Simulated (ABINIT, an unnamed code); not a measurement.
# CsH (Fm-3m): the gap against temperature, part 2 of 2

Wanted: the electron-phonon correction to the gap of CsH (Fm-3m).

ABINIT 10.8.3; DFT LDA, scalar-relativistic, plane waves, PseudoDojo norm-conserving pseudopotentials.

So far. Step 14 (Electron-phonon self-energy): At 0 K, on the mass shell, the valence top moves by +77 meV and the conduction bottom by -44 meV; Fan and Debye-Waller terms partly cancel. The relaxed cell has a = 6.095 Å (conventional setting).

The database entry behind the starting cell differs from later determinations by our own check (0.1 to 0.3 % short, probably kX units), so it need not match the best structure at ambient conditions.

### 15. Band edges against temperature

On the same mesh the broadening is made smaller; the limit of no broadening needs ever denser meshes.

Contents of zpr.abi:

```
# electron-phonon self-energy
optdriver 7
eph_task 4
getwfk_filepath "nscfo_WFK"
getddb_filepath "all_DDB"
getdvdb_filepath "all_DVDB"
getpot_filepath "gso_POT"
eph_stern 1
ddb_ngqpt 2 2 2
eph_ngqpt_fine 12 12 12
eph_intmeth 1
zcut 0.02 eV
tmesh 0.0 100.0 7
gw_qprange 0
symsigma 1
eph_np_pqbks 1 2 1 1 1
dipquad 0
quadquad 0
prtphdos 0
ph_nqpath 0

# basis, mesh and filling
ecut 31.0
ngkpt 12 12 12
nshiftk 1
shiftk 0.0 0.0 0.0
istwfk *1
occopt 1
nband 11
nstep 100
diemac 9.0
prtebands 0
prtgsr 0

# cell and atoms
acell 3*1.0 Angstrom
rprim 
    -3.047439525 0.0 3.047439525
    0.0 3.047439525 3.047439525
    -3.047439525 3.047439525 0.0
ntypat 2
znucl 55 1
natom 2
typat 1 2
xred 
    0.0 0.0 0.0
    0.5 0.5 0.5
pp_dirpath "./pseudo"
pseudos "Cs.upf, H.upf"
```

Command:

```sh
$ OMP_NUM_THREADS=1 mpirun -n 2 abinit zpr.abi > zpr.log
```

Read from the output:

```
zero-point shift of the gap : -130 meV
shift of the gap at 300 K   : -60 meV
```

At zero temperature. Terms at the band edges:

| edge | k (fractions) | Kohn-Sham level (eV) | Fan (meV) | Debye-Waller (meV) | sum (meV) | Z |
| --- | --- | --- | --- | --- | --- | --- |
| valence top | 0.5 0 0 | 2.722 | -2360 | 2443 | 83 | 0.803 |
| conduction bottom | 0.5 0 0 | 4.474 | -60 | 13 | -47 | 0.867 |

At 0 K, on the mass shell, the valence top moves by +83 meV and the conduction bottom by -47 meV; Fan and Debye-Waller terms partly cancel.

### 16. The sums compared

A converged shift doesn't depend on mesh or broadening.

On the mass shell; meshes finer than the solved one use interpolated potentials. Shifts by mesh:

```csv
q mesh of the sum,broadening (eV),shift at 0 K (meV),shift at 300 K (meV)
2x2x2,0.1,51,279
6x6x6,0.1,-71,11
12x12x12,0.1,-121,-47
12x12x12,0.02,-130,-60
```

### 17. A second program

A second program on the same cell, potentials, cutoff and meshes tests the implementation of the phonon response, not its convergence. Its field response is summed in its own way.

This step: DFT LDA, scalar-relativistic, plane waves, PseudoDojo norm-conserving pseudopotentials (unnamed code).

Contents of input.yaml:

```yaml
crystal:
  lattice:
    - [-3.0474395245, 0.0, 3.0474395245]
    - [0.0, 3.0474395245, 3.0474395245]
    - [-3.0474395245, 3.0474395245, 0.0]
  atoms:
    - { symbol: Cs, position: [0.0, 0.0, 0.0] }
    - { symbol: H, position: [0.5, 0.5, 0.5] }
kpoints:
  mp_grid: { grid: [6, 6, 6] }
hamiltonian:
  xc: lda
  pseudopotentials: { kind: nc, accuracy: standard }
scf:
  occupations: { method: fixed }
output:
  eigenvalues: true
basis:
  ecutwfc: 843.553
phonons:
  method: dfpt
  dielectric: true
  rigid_motions: translations
  qmesh: [2, 2, 2]
  temperatures: { t_max: 1000, t_step: 50 }
  qpath:
    path:
      - [[0.0, 0.0, 0.0], [0.0, 0.5, 0.5], [0.0, 0.625, 0.375]]
      - [[-0.375, 0.375, 0.0], [0.0, 0.0, 0.0], [0.0, 0.5, 0.0], [-0.25, 0.5, 0.25], [0.0, 0.5, 0.5]]
    npoints: 10
```

Command:

```sh
$ dft run input.yaml --threads 2 --pin off --max-ram 4096MiB --backend cpu --events-out ev --progress --plain --runs-dir out
```

It took 32 s on 2 threads; peak memory 0.55 GiB.

This step gave:

- sum-rule residual before enforcement: 2.26e-5 eV/Å²
- miss of the charge sum rule: 3.35e-4 e
- estimated error of the dielectric tensor: 0.008011
- estimated error of the Born charges: 0.009709 e
- mean frequency: 305.2 cm⁻¹
- Debye temperature (second moment): 753 K
- logarithmic mean frequency: 153.5 cm⁻¹
- mean high-frequency dielectric constant: 3.594
- largest Born charge in size (third of the trace): 1.149 e
- mean static dielectric constant: 9.201
- highest mode moved by the LO-TO term: 723.5 cm⁻¹
- zero-point energy per atom: 56.75 meV
- vibrational entropy at 300 K: 35.88 J/(mol atoms K)

Transverse modes. Lines of the infrared spectrum (strongest = 100):

```
position (cm⁻¹)  label  IR intensity ((D/Å)²/amu), degenerate modes summed, relative
            452    T1u                                                           100
```

### 18. The two compared: ABINIT PseudoDojo and the unnamed code, PseudoDojo

Worked out from the results:

```yaml
root_mean_square_difference: 0.01 cm⁻¹
largest_difference: 0.02 cm⁻¹
root_mean_square_difference_on_the_path: 0 cm⁻¹
largest_difference_on_the_path: 0.1 cm⁻¹
```

The two runs side by side. Further quantities:

```csv
quantity,ABINIT PseudoDojo,"unnamed code, PseudoDojo"
mean ε∞,3.644,3.594
"largest Born charge in size (e; the first before, the second after the charge sum rule)",1.159,1.149
```

The interpolated bands of the two lie on top of each other.

At the solved wavevectors the largest difference (acoustic modes at Γ apart) is 0.003 % of the highest mode.

### 19. Results

| Quantity | Value |
| --- | --- |
| space group after relaxation | Fm-3m |
| volume per atom | 28.3 Å³ |
| highest optical zone-centre mode (no LO-TO term) | 452.2 cm⁻¹ |
| highest mode moved by the LO-TO term | 723.6 cm⁻¹ |
| mean high-frequency dielectric constant | 3.64 |
| largest Born charge in size (third of the trace) | 1.16 e |
| mean static dielectric constant | 9.33 |
| q mesh | 2×2×2 |
| lowest mode on the q mesh (acoustic ones at the zone centre apart) | 27.4 cm⁻¹ |
| zero-point energy per atom | 56.8 meV |
| heat capacity at 300 K | 19.4 J/(mol atoms K) |
| vibrational entropy at 300 K | 35.8 J/(mol atoms K) |
| Kohn-Sham gap on the mesh | 1.75 eV |
| zero-point shift of the gap | -130 meV |
| shift of the gap at 300 K | -60 meV |
| imaginary modes on the q mesh | none |
| largest difference from the unnamed code, PseudoDojo | 0.02 cm⁻¹ |

**Reading.** Electron-phonon coupling alone, on the mass shell and without the expansion of the lattice, changes the 1.75 eV Kohn-Sham gap of CsH (Fm-3m) by -130 meV at 0 K and by -60 meV at 300 K, in the last sum; the other sums gave +51, -71 and -121 meV at 0 K, so the value is not converged. At the LDA level the optical modes of CsH (Fm-3m) at the zone centre (no LO-TO term) lie at 452 cm⁻¹. Along the directions run, the highest mode that the macroscopic field moves lies at 724 cm⁻¹. Lattice motion raises the mean dielectric constant from 3.644 to 9.330. The Lyddane-Sachs-Teller relation holds: (ωLO/ωTO)² is 2.56 and ε₀/ε∞ is 2.56. ABINIT PseudoDojo and the unnamed code, PseudoDojo agree to 0.02 cm⁻¹ (0.003 % of the highest mode compared) on all solved modes but the acoustic ones at Γ, without the LO-TO term. These are harmonic frequencies at zero temperature: anharmonic shifts and linewidths and thermal expansion are left out. Spin-orbit coupling is left out, which can matter for the heavy elements here. The unnamed code warns that the cutoff lies 16 % under the one recommended for these files; agreement at one cutoff is not convergence. The relaxed cell is 13 % smaller in volume than the measured one, and all results belong to that cell. The q mesh stands for a supercell only 8.6 Å across, so branches between the solved wavevectors are rough.

[Host names and launcher messages were left out of these logs when they were recorded.]

[Logs are printed without paths, hosts, clocks, repeated set-up lines and the standing remarks that a program may print on its own settings, such as how far it seeks lower states.]

[Hosts, paths, dates, database ids (printed as entryN), source tags and the programs' standing remarks are cut or masked in the printed files.]
